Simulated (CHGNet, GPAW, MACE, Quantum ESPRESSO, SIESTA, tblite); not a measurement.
# Running LaC2 with scattered vacancies (105 atoms) with SIESTA, part 2 of 2

Aim: run LaC2 with scattered vacancies (105 atoms) in SIESTA and see how near its forces come to a plane-wave reference.

Program: SIESTA 5.4.2; the method stands at each step. Banners, paths, timers and routine set-up lines are dropped from the logs unmarked, and long logs keep their key lines alone; longer cuts are marked. The potentials were converted by us to PSML.

So far. Step 2 (PBE, DZP, shift 0.01 Ry, mesh 300 Ry): Forces lie 64 % from the reference's. Step 3 (PBE, TZP, shift 0.01 Ry, mesh 300 Ry): Against the first run (64 %), the force difference from the reference is 56 %, with 2065 basis functions against 1575: the larger basis brings the forces nearer.

## 4. PBE, DZP, shift 0.01 Ry, mesh 200 Ry

Method: Kohn-Sham DFT, PBE, PseudoDojo 0.4.1 norm-conserving pseudopotentials (converted to PSML), numerical atomic orbitals (DZP), diagonalisation.

File input.fdf:

```
SystemLabel cell
NumberOfAtoms 105
NumberOfSpecies 2
%block ChemicalSpeciesLabel
  1 57 La
  2 6 C
%endblock ChemicalSpeciesLabel
LatticeConstant 1.0 Ang
%block LatticeVectors
  11.80200 0.00000 0.00000
  0.00000 11.80200 0.00000
  0.00000 0.00000 13.14400
%endblock LatticeVectors
PAO.BasisSize DZP
PAO.EnergyShift 0.01 Ry
XC.Functional GGA
XC.Authors PBE
MeshCutoff 200 Ry
%block kgrid_Monkhorst_Pack
  1 0 0 0.0
  0 1 0 0.0
  0 0 1 0.0
%endblock kgrid_Monkhorst_Pack
SolutionMethod diagon
OccupationFunction FD
ElectronicTemperature 580 K
SCF.Mixer.Method Pulay
SCF.Mixer.Weight 0.05
SCF.Mixer.History 8
SCF.Mix Hamiltonian
MaxSCFIterations 300
SCF.DM.Tolerance 1e-04
SCF.H.Tolerance 1.0e-3 eV
WriteForces T
Write.HirshfeldPop T
Write.VoronoiPop T
Write.DM F
Write.H F
XML.Write F
AtomicCoordinatesFormat Fractional
%block AtomicCoordinatesAndAtomicSpecies
[... 105 atom lines left out: the same atoms as in the first run ...]
%endblock AtomicCoordinatesAndAtomicSpecies
```

On the command line:

```
OMP_NUM_THREADS=1 mpirun -np 2 siesta < input.fdf > output.txt
```

Log:

```text
Version         : 5.4.2
reinit: System Name:
reinit: System Label: cell
initatom: Reading input for the pseudopotentials and atomic orbitals ----------
Species number:   1 Atomic number:   57 Label: La
Species number:   2 Atomic number:    6 Label: C
Ground state valence configuration (from tables):   6s02  6p00  5d01  4f00
Ground state valence configuration (from tables):   2s02  2p02  3d00  4f00
---- Processing specs for species: La
GGA--PBE XC_GGA_X_PBE--XC_GGA_C_PBE pb
Semicore shell(s) with  8 electrons included in the valence for La
---- Processing specs for species: C
GGA--PBE XC_GGA_X_PBE--XC_GGA_C_PBE pb
Semicore shell(s): 5s 5p
Fallback to non-perturbative polarization scheme for La
Please see the manual if this is not desired in principle
[... lines left out ...]
Total number of electrons:   665.000000
[... lines left out ...]
stepf: Fermi-Dirac step function
        iscf     Eharris(eV)        E_KS(eV)     FreeEng(eV)     dDmax    Ef(eV) dHmax(eV)
[... lines left out ...]
SCF Convergence by DM+H criterion
[... lines left out ...]
SCF cycle converged after 23 iterations
[... lines left out ...]
   Max   10.266156
[... lines left out ...]
   Max   10.266156    constrained
Stress tensor Voigt[x,y,z,yz,xz,xy] (kbar):      -17.34      -17.49     -123.32       -1.96       -0.70       -0.36
[... lines left out ...]
siesta: DEna    =       177.557504
siesta: DUscf   =        39.252520
siesta: Ex      =    -10935.205957
siesta: Ec      =     -1020.107055
siesta: Exc     =    -11955.313012
siesta: Eharris =    -44861.484493
siesta: Etot    =    -44861.484491
siesta: FreeEng =    -44861.798253
siesta: Final energy (eV):
siesta:  Band Struct. =  -11483.974616
siesta:       Kinetic =   15089.450490
siesta:       Hartree =    5701.206759
siesta:         Exch. =  -10935.205957
siesta:         Corr. =   -1020.107055
siesta:   Exch.-corr. =  -11955.313012
siesta:  Ion-electron =  -27711.660687
siesta:       Ion-ion =  -25985.168041
siesta:         Total =  -44861.484491
siesta:         Fermi =      -4.972583
siesta: Stress tensor (static) (eV/Ang**3):
siesta:    -0.010822   -0.000227   -0.000434
siesta:    -0.000227   -0.010914   -0.001220
siesta:    -0.000434   -0.001220   -0.076973
siesta: Cell volume =       1830.791009 Ang**3
siesta: Pressure (static):
siesta:                Solid            Molecule  Units
siesta:           0.00035836          0.00066199  Ry/Bohr**3
siesta:           0.03290309          0.06078109  eV/Ang**3
siesta:          52.71656149         97.38204122  kBar
    Orbital volume contribution        =          89.457298 eV
    (Free)E + p_basis*V_orbitals       =      -44772.340954 eV
    (Free)Eharris+ p_basis*V_orbitals  =      -44772.340956 eV
Hirshfeld Atomic Populations:
Atom #   charge [q] valence [e]  Species
     1     0.402103   10.597897  La
     2     0.364280   10.635720  La
     3    -0.176349    4.176349  C
     4    -0.173357    4.173357  C
     5    -0.172421    4.172421  C
[...]
7     0.353795   10.646205  La
[...]
--------------------
 Total    -0.000077
Voronoi Atomic Populations:
Atom #   charge [q] valence [e]  Species
[...]
100     0.349775   10.650225  La
   101     0.340891   10.659109  La
[...]
104    -0.161032    4.161032  C
   105    -0.189656    4.189656  C
--------------------
 Total    -0.000087
```

Numbers from this run, and their distance from the reference:

```
r.m.s. force component                          : 1.793 eV/Å
r.m.s. difference of force components           : 806.2 meV/Å
longest difference of force vectors             : 2846 meV/Å
force difference over r.m.s. force              : 63.63 %
slope of forces against the reference's         : 1.299
correlation of force components                 : 0.9178
pressure                                        : 5.272 GPa
pressure difference                             : 3.614 GPa
energy less the same-level run's                : -0.0399 meV/atom
r.m.s. force difference from the same-level run : 3.978 meV/Å
```

This run lies far from the reference in forces at the same functional.

Against the first run (64 %), the force difference from the reference is 64 %: the change moves forces by 4.0 meV/Å r.m.s., so most of the difference comes from elsewhere.

The difference per atom is largest on C (1.6 eV/Å on average, against 0.086 on La).

## 5. PBE, SZP, shift 0.01 Ry, mesh 300 Ry

Method: Kohn-Sham DFT, PBE, PseudoDojo 0.4.1 norm-conserving pseudopotentials (converted to PSML), numerical atomic orbitals (SZP), diagonalisation.

Changes to input.fdf since step 4:

```diff
@@ -13,3 +13,3 @@
 %endblock LatticeVectors
-PAO.BasisSize DZP
+PAO.BasisSize SZP
 PAO.EnergyShift 0.01 Ry
@@ -17,3 +17,3 @@
 XC.Authors PBE
-MeshCutoff 200 Ry
+MeshCutoff 300 Ry
 %block kgrid_Monkhorst_Pack
```

Log:

```text
Version         : 5.4.2
reinit: System Name:
reinit: System Label: cell
initatom: Reading input for the pseudopotentials and atomic orbitals ----------
Species number:   1 Atomic number:   57 Label: La
Species number:   2 Atomic number:    6 Label: C
Ground state valence configuration (from tables):   6s02  6p00  5d01  4f00
Ground state valence configuration (from tables):   2s02  2p02  3d00  4f00
---- Processing specs for species: La
GGA--PBE XC_GGA_X_PBE--XC_GGA_C_PBE pb
Semicore shell(s) with  8 electrons included in the valence for La
---- Processing specs for species: C
GGA--PBE XC_GGA_X_PBE--XC_GGA_C_PBE pb
Semicore shell(s): 5s 5p
Fallback to non-perturbative polarization scheme for La
Please see the manual if this is not desired in principle
[... lines left out ...]
Total number of electrons:   665.000000
[... lines left out ...]
stepf: Fermi-Dirac step function
        iscf     Eharris(eV)        E_KS(eV)     FreeEng(eV)     dDmax    Ef(eV) dHmax(eV)
[... lines left out ...]
SCF Convergence by DM+H criterion
[... lines left out ...]
SCF cycle converged after 23 iterations
[... lines left out ...]
   Max   12.211082
[... lines left out ...]
   Max   12.211082    constrained
Stress tensor Voigt[x,y,z,yz,xz,xy] (kbar):        2.73        2.68     -190.83       -2.30       -0.96       -0.40
[... lines left out ...]
siesta: DEna    =       332.273343
siesta: DUscf   =        35.764245
siesta: Ex      =    -10901.588952
siesta: Ec      =     -1020.424280
siesta: Exc     =    -11922.013231
siesta: Eharris =    -44836.493251
siesta: Etot    =    -44836.493248
siesta: FreeEng =    -44836.800287
siesta: Final energy (eV):
siesta:  Band Struct. =  -11559.209054
siesta:       Kinetic =   14917.968982
siesta:       Hartree =    5595.708628
siesta:         Exch. =  -10901.588952
siesta:         Corr. =   -1020.424280
siesta:   Exch.-corr. =  -11922.013231
siesta:  Ion-electron =  -27442.973859
siesta:       Ion-ion =  -25985.183767
siesta:         Total =  -44836.493248
siesta:         Fermi =      -5.008989
siesta: Stress tensor (static) (eV/Ang**3):
siesta:     0.001705   -0.000249   -0.000602
siesta:    -0.000249    0.001670   -0.001433
siesta:    -0.000602   -0.001433   -0.119107
siesta: Cell volume =       1830.791009 Ang**3
siesta: Pressure (static):
siesta:                Solid            Molecule  Units
siesta:           0.00042016          0.00093859  Ry/Bohr**3
siesta:           0.03857708          0.08617751  eV/Ang**3
siesta:          61.80729784        138.07159681  kBar
    Orbital volume contribution        =          72.960551 eV
    (Free)E + p_basis*V_orbitals       =      -44763.839736 eV
    (Free)Eharris+ p_basis*V_orbitals  =      -44763.839739 eV
Hirshfeld Atomic Populations:
Atom #   charge [q] valence [e]  Species
     1     0.405405   10.594595  La
     2     0.367405   10.632595  La
     3    -0.176878    4.176878  C
     4    -0.174534    4.174534  C
     5    -0.173832    4.173832  C
[...]
7     0.356920   10.643080  La
[...]
--------------------
 Total    -0.000050
Voronoi Atomic Populations:
Atom #   charge [q] valence [e]  Species
[...]
100     0.376845   10.623155  La
   101     0.368267   10.631733  La
[...]
104    -0.176938    4.176938  C
   105    -0.200017    4.200017  C
--------------------
 Total    -0.000049
```

Numbers from this run, and their distance from the reference:

| Item | Value |
| --- | --- |
| r.m.s. force component | 2.357 eV/Å |
| r.m.s. difference of force components | 1553 meV/Å |
| longest difference of force vectors | 4792 meV/Å |
| force difference over r.m.s. force | 122.6 % |
| slope of forces against the reference's | 1.478 |
| correlation of force components | 0.7949 |
| pressure | 6.181 GPa |
| pressure difference | 4.523 GPa |

This is a coarse setting, run to see what it loses.

Against the first run (64 %), the force difference from the reference is 123 %, with 1085 basis functions against 1575: the smaller basis costs accuracy.

The difference per atom is largest on C (3.2 eV/Å on average, against 0.11 on La).

## 6. PBE, SZ, shift 0.01 Ry, mesh 300 Ry

Method: Kohn-Sham DFT, PBE, PseudoDojo 0.4.1 norm-conserving pseudopotentials (converted to PSML), numerical atomic orbitals (SZ), diagonalisation.

Changes to input.fdf since step 5:

```diff
@@ -13,3 +13,3 @@
 %endblock LatticeVectors
-PAO.BasisSize SZP
+PAO.BasisSize SZ
 PAO.EnergyShift 0.01 Ry
```

On the command line:

```
OMP_NUM_THREADS=1 siesta < input.fdf > output.txt
```

Log:

```text
Version         : 5.4.2
reinit: System Name:
reinit: System Label: cell
initatom: Reading input for the pseudopotentials and atomic orbitals ----------
Species number:   1 Atomic number:   57 Label: La
Species number:   2 Atomic number:    6 Label: C
Ground state valence configuration (from tables):   6s02  6p00  5d01  4f00
[... lines left out ...]
        iscf     Eharris(eV)        E_KS(eV)     FreeEng(eV)     dDmax    Ef(eV) dHmax(eV)
[... lines left out ...]
SCF Convergence by DM+H criterion
[... lines left out ...]
SCF cycle converged after 23 iterations
[... lines left out ...]
   Max   14.744648
[... lines left out ...]
   Max   14.744648    constrained
Stress tensor Voigt[x,y,z,yz,xz,xy] (kbar):       19.63       19.45     -197.12       -3.37       -1.85       -0.39
[... lines left out ...]
siesta: FreeEng =    -44782.320580
[... lines left out ...]
siesta:         Fermi =      -4.734637
[... lines left out ...]
siesta:           0.03287946          0.11091929  eV/Ang**3
siesta:          52.67870616        177.71228802  kBar
    Orbital volume contribution        =          45.937145 eV
    (Free)E + p_basis*V_orbitals       =      -44736.383435 eV
    (Free)Eharris+ p_basis*V_orbitals  =      -44736.383442 eV
Hirshfeld Atomic Populations:
Atom #   charge [q] valence [e]  Species
     1     0.417420   10.582580  La
     2     0.372062   10.627938  La
     3    -0.179336    4.179336  C
     4    -0.177292    4.177292  C
     5    -0.176797    4.176797  C
[...]
7     0.361740   10.638260  La
[...]
--------------------
 Total    -0.000028
Voronoi Atomic Populations:
Atom #   charge [q] valence [e]  Species
[...]
100     0.318171   10.681829  La
   101     0.309060   10.690940  La
[...]
104    -0.151746    4.151746  C
   105    -0.161654    4.161654  C
--------------------
 Total    -0.000028
```

Compared with the plane-wave run:

| Quantity | Value |
| --- | --- |
| r.m.s. force component | 3.314 eV/Å |
| r.m.s. difference of force components | 2660 meV/Å |
| longest difference of force vectors | 7353 meV/Å |
| force difference over r.m.s. force | 210 % |
| slope of forces against the reference's | 1.716 |
| correlation of force components | 0.6562 |
| pressure | 5.268 GPa |
| pressure difference | 3.61 GPa |

This is a coarse setting, run to see what it loses.

Against the first run (64 %), the force difference from the reference is 210 %, with 630 basis functions against 1575: the smaller basis costs accuracy.

The difference per atom is largest on C (5.5 eV/Å on average, against 0.17 on La).

## 7. Another try, on a changed input

Changes to input.fdf since step 6:

```diff
@@ -13,3 +13,3 @@
 %endblock LatticeVectors
-PAO.BasisSize SZ
+PAO.BasisSize QZ3P
 PAO.EnergyShift 0.01 Ry
@@ -30,3 +30,3 @@
 SCF.Mix Hamiltonian
-MaxSCFIterations 300
+MaxSCFIterations 60
 SCF.DM.Tolerance 1e-04
```

On the command line:

```
OMP_NUM_THREADS=1 mpirun -np 4 siesta < input.fdf > output.txt
```

Log:

```text
Version         : 5.4.2
reinit: System Name:
reinit: System Label: cell
initatom: Reading input for the pseudopotentials and atomic orbitals ----------
Species number:   1 Atomic number:   57 Label: La
Species number:   2 Atomic number:    6 Label: C
size_name: Incorrect basis-size option specified, active options are:
  SZ or MINIMAL
  SZP, SZSP, SZ1P, SZP1
  DZ
  DZP, DZSP, DZP1, DZ1P or STANDARD
  DZDP, DZP2, DZ2P
  TZ
  TZP, TZSP, TZP1, TZ1P
  TZDP, TZP2, TZ2P
  TZTP, TZP3, TZ3P
stopping program
stopping program
Stopping Program from Node:    0
Stopping Program from Node:    0
```

The program stopped at the start. The fault in the input: an unknown basis size (basis QZ3P).

## 8. Side by side

Differences are against the plane-wave reference, forces as r.m.s. over components; share is that over the reference's r.m.s. force, slope the least-squares factor from reference forces to these. Total energies of different programs have different zeros and aren't compared.

```csv
run,"Δ force, r.m.s. (meV/Å)",share (%),slope,Δ pressure (GPa),cores,CPU time,memory (GiB)
reference,-,-,-,-,4,64 min,13
"SIESTA PBE, DZP, shift 0.01 Ry, mesh 300 Ry",807,63.7,1.299,3.60,4,-,-
"SIESTA PBE, TZP, shift 0.01 Ry, mesh 300 Ry",708,55.8,1.262,3.31,4,-,-
"SIESTA PBE, DZP, shift 0.01 Ry, mesh 200 Ry",806,63.6,1.299,3.61,2,-,-
"SIESTA PBE, SZP, shift 0.01 Ry, mesh 300 Ry (coarse)",1553,123,1.478,4.52,2,-,-
"SIESTA PBE, SZ, shift 0.01 Ry, mesh 300 Ry (coarse)",2660,210,1.716,3.61,1,-,-
```

Rows marked coarse were listed beforehand as settings not expected to be converged; some can still land near the reference.

CPU time is summed over cores on a shared host, where runs went side by side, so it is rough. Memory under MPI is the largest rank's times the ranks.

Mean charges by element (e), by run and scheme:

```csv
run,scheme,La,C
"SIESTA PBE, DZP, shift 0.01 Ry, mesh 300 Ry",Hirshfeld,+0.35,-0.18
"SIESTA PBE, TZP, shift 0.01 Ry, mesh 300 Ry",Hirshfeld,+0.36,-0.18
"SIESTA PBE, DZP, shift 0.01 Ry, mesh 200 Ry",Hirshfeld,+0.35,-0.18
```

Within one program, basis, potentials and functional, energies share a zero. Each run against its twin at the usual cutoff or grid and solver:

```csv
run,twin,Δ energy (meV/atom),"Δ force, r.m.s. (meV/Å)"
"SIESTA PBE, DZP, shift 0.01 Ry, mesh 200 Ry","DZP, shift 0.01 Ry, mesh 300 Ry",-0.0399,3.98
```

## 9. Results

| Quantity | Value |
| --- | --- |
| nearest in forces | SIESTA PBE, TZP, shift 0.01 Ry, mesh 300 Ry, 56 % |

The PBE runs in local orbitals, coarse settings apart, differ by 56 % (SIESTA PBE, TZP, shift 0.01 Ry, mesh 300 Ry) to 64 % (SIESTA PBE, DZP, shift 0.01 Ry, mesh 300 Ry); basis, grid and potentials can all enter, and differences of this size make the forces unusable. Runs with settings chosen to be coarse differ by 123 % (SIESTA PBE, SZP, shift 0.01 Ry, mesh 300 Ry) to 210 % (SIESTA PBE, SZ, shift 0.01 Ry, mesh 300 Ry), their programs' other errors included. Of the electronic-structure runs, SIESTA PBE, TZP, shift 0.01 Ry, mesh 300 Ry comes nearest, at 56 %; its pressure misses by +3.3 GPa. In pressure, SIESTA PBE, SZP, shift 0.01 Ry, mesh 300 Ry misses by +4.5 GPa, at the same functional. The mean charges agree among these rows within 0.01 e. The reference's pressure holds the uncorrected Pulay stress of its 60 Ry basis, so small pressure differences, and their order, may be the reference's own error. The electron count is odd in these runs, and they have no spin polarisation, so the unpaired electron is spread evenly over both spins. The reference's pressure of 1.7 GPa belongs to a cell and atoms that aren't relaxed at this level. The runs have no spin polarisation, so any moments at edges, vacancies or dangling bonds can't form. The electronic-structure runs sample only Γ, in a cell whose shortest periodic width is 12 Å, which is coarse for a cell with partly filled levels. Spin–orbit coupling is left out, which matters for the levels of the heavy elements.

[Also dropped from logs without a mark: logging warnings of Python, and SIESTA's first energy breakdown and zero terms.]

[Logs are printed without paths, hosts, clocks, repeated set-up lines and the standing remarks that a program may print on its own settings, such as how far it seeks lower states.]

[Hosts, paths, dates, database ids (printed as entryN), source tags and the programs' standing remarks are cut or masked in the printed files.]

[In the cut log the line «Semicore shell(s)» belongs to another species than the heading above it.]

[This study's Quantum ESPRESSO runs used version 7.5.]
